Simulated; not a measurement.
## Band gap of SiC (Moissanite) from density functionals to GW

What gap does each level of theory give for SiC (Moissanite), and in what time?

Program: an electronic-structure code. Level of theory: density functionals, hybrids and G0W0, plane waves, PAW. Results are calculated unless marked as measured.

**The experiments to reproduce.**

- Gap 3 eV: optical absorption onset, approximate; UV-Vis-NIR transmission; bulk crystal (400 micron semi-insulating 6H-SiC wafer) (“Effects of energetic ion irradiation on WSe2/SiC heterostructures”, 2017, pmc:5482891).

- Gap 3.03 eV: indirect gap, experimental literature value; quoted from earlier experiment; bulk crystal (quoted in “Charge spill-out and work function of few-layer graphene on SiC(0001)”, 2018, arxiv:1806.04908).

- Gap 3.02 eV: band gap at cryogenic temperature; bulk crystal (literature value) (quoted in “Silicon carbide diodes for neutron detection”, 2020, arxiv:2009.14696).

Most raw output is cut from this account.

In doubt: masses and optical values from hybrid runs of this build are listed as unsure (step 9), which bears on the screening that GW takes from such a start.

### Step 1. Set-up

It takes space group P6_3mc (No. 186, hexagonal). The conventional cell has a = 3.081 Å, b = 3.081 Å, c = 15.125 Å, α = 90.00°, β = 90.00°, γ = 120.00°. Si has 4 C at 1.88 to 1.90 Å nearest. Si has 4 C at 1.89 Å nearest. Nearest to Si lie 4 C at 1.89 Å. Nearest to C lie 4 Si at 1.88 to 1.89 Å. Nearest to C lie 4 Si at 1.89 Å. C has 4 Si at 1.89 to 1.90 Å nearest. Farther neighbours are not listed.

The cell and positions come from the Crystallography Open Database and are kept as given unless a step says otherwise. The default PAW set here is soft_2. Its files were made with PBE.

### Step 2. LDA on the 12×12×2 mesh

This step: DFT, LDA, plane waves, PAW.

The input, input.yaml:

```yaml
crystal:
  lattice:
    - [3.081, 0.0, 0.0]
    - [-1.5405, 2.6682242691, 0.0]
    - [0.0, 0.0, 15.1248]
  atoms:
    - { symbol: Si, position: [0.0, 0.0, 0.0] }
    - { symbol: Si, position: [0.0, 0.0, 0.5] }
    - { symbol: Si, position: [0.3333333333, 0.6666666667, 0.1664] }
    - { symbol: Si, position: [0.6666666667, 0.3333333333, 0.6664] }
    - { symbol: Si, position: [0.6666666667, 0.3333333333, 0.3329] }
    - { symbol: Si, position: [0.3333333333, 0.6666666667, 0.8329] }
    - { symbol: C, position: [0.3333333333, 0.6666666667, 0.0412] }
    - { symbol: C, position: [0.6666666667, 0.3333333333, 0.5412] }
    - { symbol: C, position: [0.6666666667, 0.3333333333, 0.208] }
    - { symbol: C, position: [0.3333333333, 0.6666666667, 0.708] }
    - { symbol: C, position: [0.0, 0.0, 0.3746] }
    - { symbol: C, position: [0.0, 0.0, 0.8746] }
kpoints:
  mp_grid: { grid: [12, 12, 2] }
  band_path:
    path:
      - [0.0, 0.0, 0.0]
      - [0.5, 0.0, 0.0]
      - [0.33333333, 0.33333333, 0.0]
      - [0.0, 0.0, 0.5]
      - [0.5, 0.0, 0.5]
      - [0.33333333, 0.33333333, 0.5]
      - [0.5, 0.0, 0.2]
    npoints: 1
hamiltonian:
  xc: lda
scf:
  occupations: { method: fixed }
  n_extra_bands: 8
output:
  eigenvalues: true
```

Started as:

```sh
$ dft run input.yaml --threads 3 --pin off --max-ram 92160MiB --backend cuda --events-out ev --progress --plain --runs-dir out --devices 1 --max-vram 13GiB  # rebuilt from the run's record
```

The job ended after 6.3 s (1 × NVIDIA H100 80GB HBM3 (shared by 6 runs) with 3 threads of AMD EPYC 7R13 (Zen 3), shared host; peak memory 0.9 GiB).

This step gave:

- gap: 1.965 eV
- valence top at: Γ
- conduction bottom at: k = (0.500, 0.000, 0.200)
- least direct gap: 3.077 eV

Over mesh and listed points the gap is 1.965 eV, from k = Γ to k = (0.500, 0.000, 0.200). The least direct gap found is 3.077 eV, at k = (0.500, 0.000, 0.000). On the 12×12×2 mesh alone the same run gives 1.970 eV, so that mesh misses an edge of LDA: 1.970 − 1.965 = +0.005 eV.

### Step 3. PBE on the 12×12×2 mesh

Levels along a band path and on the mesh show where this functional puts the band edges.

This step: DFT, PBE, plane waves, PAW.

input.yaml: that of step 2 with these lines changed.

```diff
@@ -22,14 +22,10 @@
     path:
-      - [0.0, 0.0, 0.0]
-      - [0.5, 0.0, 0.0]
-      - [0.33333333, 0.33333333, 0.0]
-      - [0.0, 0.0, 0.5]
-      - [0.5, 0.0, 0.5]
-      - [0.33333333, 0.33333333, 0.5]
-      - [0.5, 0.0, 0.2]
-    npoints: 1
+      - [[0.0, 0.0, 0.0], [0.5, 0.0, 0.0], [0.33333333, 0.33333333, 0.0], [0.0, 0.0, 0.0], [0.0, 0.0, 0.5], [0.5, 0.0, 0.5], [0.33333333, 0.33333333, 0.5], [0.0, 0.0, 0.5]]
+      - [[0.5, 0.0, 0.5], [0.5, 0.0, 0.0]]
+      - [[0.33333333, 0.33333333, 0.5], [0.33333333, 0.33333333, 0.0]]
+    npoints: 10
 hamiltonian:
-  xc: lda
+  xc: pbe
 scf:
-  occupations: { method: fixed }
+  occupations: { method: fermi_dirac, width: 0.02 }
   n_extra_bands: 8
@@ -37 +33,5 @@
   eigenvalues: true
+  write_density: true
+  write_potential: true
+  elf: true
+  volumetric_format: npy
```

The job ended after 7.6 s (1 × NVIDIA H100 80GB HBM3 (shared by 6 runs) with 3 threads; peak memory 0.94 GiB; 10 s of CPU time).

This step gave:

- filled bands: 24
- gap: 2.011 eV
- valence top at: Γ
- conduction bottom at: k = (0.500, 0.000, 0.200)
- least direct gap: 3.120 eV

Over mesh and path the gap is 2.011 eV, from k = Γ to k = (0.500, 0.000, 0.200). The least direct gap found is 3.120 eV, at k = (0.500, 0.000, 0.000). On the 12×12×2 mesh alone the same run gives 2.016 eV, so that mesh misses an edge of PBE: 2.016 − 2.011 = +0.005 eV. PBE against LDA: 2.011 − 1.965 = +0.046 eV, with the same mesh, files and cutoff, and both edges at the same k points.

### Step 4. r2SCAN on the 12×12×2 mesh

r2SCAN is a meta-GGA: it depends on the kinetic-energy density as well as on the density and its gradient.

This step: DFT, r2SCAN, plane waves, PAW.

input.yaml: that of step 3 with these lines changed.

```diff
@@ -22,10 +22,14 @@
     path:
-      - [[0.0, 0.0, 0.0], [0.5, 0.0, 0.0], [0.33333333, 0.33333333, 0.0], [0.0, 0.0, 0.0], [0.0, 0.0, 0.5], [0.5, 0.0, 0.5], [0.33333333, 0.33333333, 0.5], [0.0, 0.0, 0.5]]
-      - [[0.5, 0.0, 0.5], [0.5, 0.0, 0.0]]
-      - [[0.33333333, 0.33333333, 0.5], [0.33333333, 0.33333333, 0.0]]
-    npoints: 10
+      - [0.0, 0.0, 0.0]
+      - [0.5, 0.0, 0.0]
+      - [0.33333333, 0.33333333, 0.0]
+      - [0.0, 0.0, 0.5]
+      - [0.5, 0.0, 0.5]
+      - [0.33333333, 0.33333333, 0.5]
+      - [0.5, 0.0, 0.2]
+    npoints: 1
 hamiltonian:
-  xc: pbe
+  xc: r2scan
 scf:
-  occupations: { method: fermi_dirac, width: 0.02 }
+  occupations: { method: fixed }
   n_extra_bands: 8
@@ -33,5 +37 @@
   eigenvalues: true
-  write_density: true
-  write_potential: true
-  elf: true
-  volumetric_format: npy
```

It took 7.2 s on 1 × NVIDIA H100 80GB HBM3 (shared by 6 runs) with 3 threads; peak memory 1.1 GiB; 5.7 s of CPU time.

This step gave:

| Item | Value |
| --- | --- |
| gap | 2.375 eV |
| valence top at | Γ |
| conduction bottom at | k = (0.500, 0.000, 0.200) |
| least direct gap | 3.535 eV |

Over mesh and listed points the gap is 2.375 eV, from k = Γ to k = (0.500, 0.000, 0.200). The least direct gap found is 3.535 eV, at k = (0.500, 0.000, 0.000). r2SCAN against PBE: 2.375 − 2.011 = +0.364 eV. The runs also differ in plane-wave cutoff (420 eV and 500 eV), so how much of this comes from the functional alone is not known.

### Step 5. HSE06 on the 6×6×2 mesh

HSE06 mixes in a quarter of exact exchange at short range.

This step: DFT, HSE06, plane waves, PAW.

input.yaml: that of step 4 with these lines changed.

```diff
@@ -19,3 +19,3 @@
 kpoints:
-  mp_grid: { grid: [12, 12, 2] }
+  mp_grid: { grid: [6, 6, 2] }
   band_path:
@@ -31,3 +31,3 @@
 hamiltonian:
-  xc: r2scan
+  xc: hse06
 scf:
```

The job ended after 29 s (1 × NVIDIA H100 80GB HBM3 (shared by 6 runs) with 3 threads; peak memory 1.5 GiB).

This step gave:

- gap: 2.903 eV
- valence top at: Γ
- conduction bottom at: M
- least direct gap: 4.116 eV
- exact-exchange fraction: 0.25

Over mesh and listed points the gap is 2.903 eV, from k = Γ to k = (0.500, 0.000, 0.000). The least direct gap found is 4.116 eV, at k = (0.500, 0.000, 0.000). HSE06 against PBE: 2.903 − 2.011 = +0.892 eV. The runs also differ in mesh (12×12×2 and 6×6×2), and the conduction bottom lies at another k point, so how much of this comes from the functional alone is not known.

### Step 6. PBE0 on the 6×6×2 mesh

PBE0 mixes in a quarter of exact exchange at all distances.

This step: DFT, PBE0, plane waves, PAW.

input.yaml: that of step 5 with these lines changed.

```diff
@@ -31,3 +31,3 @@
 hamiltonian:
-  xc: hse06
+  xc: pbe0
 scf:
```

Wall time 32 s (1 × NVIDIA H100 80GB HBM3 (shared by 6 runs) with 3 threads); peak memory 1.5 GiB.

This step gave:

- gap: 3.629 eV
- valence top at: Γ
- conduction bottom at: M
- least direct gap: 4.847 eV
- exact-exchange fraction: 0.25

Over mesh and listed points the gap is 3.629 eV, from k = Γ to k = (0.500, 0.000, 0.000). The least direct gap found is 4.847 eV, at k = (0.500, 0.000, 0.000). PBE0 against HSE06: 3.629 − 2.903 = +0.726 eV, with the same mesh, files and cutoff, and both edges at the same k points.

### Step 7. DDH-PBE0 on the 6×6×2 mesh

The input asks for a share of exact exchange of one over the crystal's ε∞, which the program works out first.

This step: DFT, dielectric-dependent PBE0 (fraction 1/eps_inf of PBE), plane waves, PAW.

input.yaml: that of step 6 with these lines changed.

```diff
@@ -18,2 +18,3 @@
     - { symbol: C, position: [0.0, 0.0, 0.8746] }
+  host: atoms
 kpoints:
@@ -31,3 +32,6 @@
 hamiltonian:
-  xc: pbe0
+  xc:
+    exchange: pbe
+    correlation: pbe
+    exx: { coeff: inverse_dielectric }
 scf:
```

The job ended after 55 s (1 × NVIDIA H100 80GB HBM3 (shared by 6 runs) with 3 threads; peak memory 2.5 GiB).

This step gave:

```
gap                     : 2.914 eV
valence top at          : Γ
conduction bottom at    : k = (0.500, 0.000, 0.200)
least direct gap        : 4.085 eV
exact-exchange fraction : 0.1413
```

Over mesh and listed points the gap is 2.914 eV, from k = Γ to k = (0.500, 0.000, 0.200). The least direct gap found is 4.085 eV, at k = (0.500, 0.000, 0.000). On the 6×6×2 mesh alone the same run gives 2.916 eV, so that mesh misses an edge of DDH-PBE0: 2.916 − 2.914 = +0.002 eV. DDH-PBE0 against PBE0: 2.914 − 3.629 = −0.715 eV. Mesh, set of files and cutoff are the same, but the conduction bottom lies at another k point, so this need not be the shift of one pair of states.

### Step 8. G0W0@PBE, 6×6×2 mesh, 571 empty bands, screening to 160 eV

G0W0 replaces the xc potential by a self-energy built once from the orbitals of the start. Levels are corrected in the window of bands that the input names, at points of the mesh.

This step: G0W0 on PBE, plane waves, PAW.

input.yaml: that of step 7 with these lines changed.

```diff
@@ -18,24 +18,13 @@
     - { symbol: C, position: [0.0, 0.0, 0.8746] }
-  host: atoms
 kpoints:
   mp_grid: { grid: [6, 6, 2] }
-  band_path:
-    path:
-      - [0.0, 0.0, 0.0]
-      - [0.5, 0.0, 0.0]
-      - [0.33333333, 0.33333333, 0.0]
-      - [0.0, 0.0, 0.5]
-      - [0.5, 0.0, 0.5]
-      - [0.33333333, 0.33333333, 0.5]
-      - [0.5, 0.0, 0.2]
-    npoints: 1
 hamiltonian:
-  xc:
-    exchange: pbe
-    correlation: pbe
-    exx: { coeff: inverse_dielectric }
+  xc: pbe
 scf:
   occupations: { method: fixed }
-  n_extra_bands: 8
-output:
-  eigenvalues: true
+gw:
+  n_empty_bands: 571
+  ecut_chi: 160.0
+  qp_bands: [v4, c4]
+  qp_kpoints: band_edges
+  screening: { model: contour_deformation }
```

Run time: 74 s. Hardware: 1 × NVIDIA H100 80GB HBM3 (shared by 6 runs) with 3 threads; peak memory 2.3 GiB; 2.1 min of CPU time.

Numbers from this step:

| Property | Result |
| --- | --- |
| bands summed | 595 |
| RPA ε∞ on this mesh (eigenvalues) | 6.863, 7.028, 7.028 |
| plane waves in the screening matrix | 589 |
| G0W0 gap over the corrected points | 2.863 eV |
| k of the valence top | 0, 0, 0 |
| k of the conduction bottom | 0, -0.5, 0 |
| starting gap on the mesh | 2.013 eV |
| Z at the valence top | 0.7887 |
| Z at the conduction bottom | 0.8146 |
| least direct G0W0 gap over the corrected points | 4.053 eV |

Over 10 of 14 irreducible mesh points the G0W0 gap is 2.863 eV, from k = Γ to k = (0.000, -0.500, 0.000). The PBE gap of this run on the mesh is 2.013 eV. The two states that bound the G0W0 gap lie that far apart at the start, so the correction of the gap is 2.863 − 2.013 = +0.850 eV.

### Step 9. G0W0@HSE06, 6×6×2 mesh, 265 empty bands, screening to 96 eV

This step: G0W0 on HSE06, plane waves, PAW.

input.yaml: that of step 8 with these lines changed.

```diff
@@ -21,3 +21,3 @@
 hamiltonian:
-  xc: pbe
+  xc: hse06
 scf:
@@ -25,4 +25,4 @@
 gw:
-  n_empty_bands: 571
-  ecut_chi: 160.0
+  n_empty_bands: 265
+  ecut_chi: 96
   qp_bands: [v4, c4]
```

The job ended after 65 s (1 × NVIDIA H100 80GB HBM3 (shared by 6 runs) with 3 threads; peak memory 2 GiB; 91 s of CPU time).

Numbers from this step:

- bands summed: 289
- RPA ε∞ on this mesh (eigenvalues): 5.673, 5.764, 5.764
- plane waves in the screening matrix: 295
- G0W0 gap over the corrected points: 3.089 eV
- k of the valence top: 0, 0, 0
- k of the conduction bottom: 0, -0.5, 0
- starting gap on the mesh: 2.903 eV
- Z at the valence top: 0.8140
- Z at the conduction bottom: 0.8356
- least direct G0W0 gap over the corrected points: 4.338 eV

Over 10 of 14 irreducible mesh points the G0W0 gap is 3.089 eV, from k = Γ to k = (0.000, -0.500, 0.000). The HSE06 gap of this run on the mesh is 2.903 eV. The two states that bound the G0W0 gap lie that far apart at the start, so the correction of the gap is 3.089 − 2.903 = +0.186 eV. G0W0@HSE06 against G0W0@PBE with 289 bands (a further run, in the table below): 3.089 − 2.712 = +0.377 eV, with the same mesh, files and cutoffs, and both edges at the same k points.

### Step 10. G0W0@LDA, 6×6×2 mesh, 265 empty bands, screening to 96 eV

This step: G0W0 on LDA, plane waves, PAW.

input.yaml: that of step 9 with these lines changed.

```diff
@@ -21,3 +21,3 @@
 hamiltonian:
-  xc: hse06
+  xc: lda
 scf:
```

Elapsed: 31 s, on 1 × NVIDIA H100 80GB HBM3 (shared by 6 runs) with 3 threads; peak memory 1.4 GiB; 50 s of CPU time.

Numbers from this step:

| Item | Value |
| --- | --- |
| bands summed | 289 |
| RPA ε∞ on this mesh (eigenvalues) | 6.987, 7.172, 7.172 |
| plane waves in the screening matrix | 295 |
| G0W0 gap over the corrected points | 2.713 eV |
| k of the valence top | 0, 0, 0 |
| k of the conduction bottom | 0, -0.5, 0 |
| starting gap on the mesh | 1.967 eV |
| Z at the valence top | 0.7902 |
| Z at the conduction bottom | 0.8144 |
| least direct G0W0 gap over the corrected points | 3.926 eV |

Over 10 of 14 irreducible mesh points the G0W0 gap is 2.713 eV, from k = Γ to k = (0.000, -0.500, 0.000). The LDA gap of this run on the mesh is 1.967 eV. The two states that bound the G0W0 gap lie that far apart at the start, so the correction of the gap is 2.713 − 1.967 = +0.746 eV. G0W0@LDA against G0W0@HSE06 with 289 bands: 2.713 − 3.089 = −0.376 eV, with the same mesh, files and cutoffs, and both edges at the same k points.

(Part 1 of 2 ends here.)

[Paths, hosts, dates, memory and timing lines, banners, echoed tables and standing remarks are left out of the program output.]

[Logs are printed without paths, hosts, clocks, repeated set-up lines and the standing remarks that a program may print on its own settings, such as how far it seeks lower states.]

[Runs of the session that timed out or met a known fault of the program may be left out.]

[Cells called generated may have been cut or substituted from an entry of the Crystallography Open Database or the Materials Project.]

[Hosts, paths, dates, database ids (printed as entryN), source tags and the programs' standing remarks are cut or masked in the printed files.]

[Where an RPA ε∞ is given, it is that of the G0W0 mesh and is not shown converged in it. Names of k-points follow the symmetry that the program found, which can be lower than the space group named. Band edges on a path are those of the sampled points; other points can move an edge, and change direct to indirect where valleys lie close.]

[Hybrid gaps are those of their k-mesh and are not shown converged in it.]
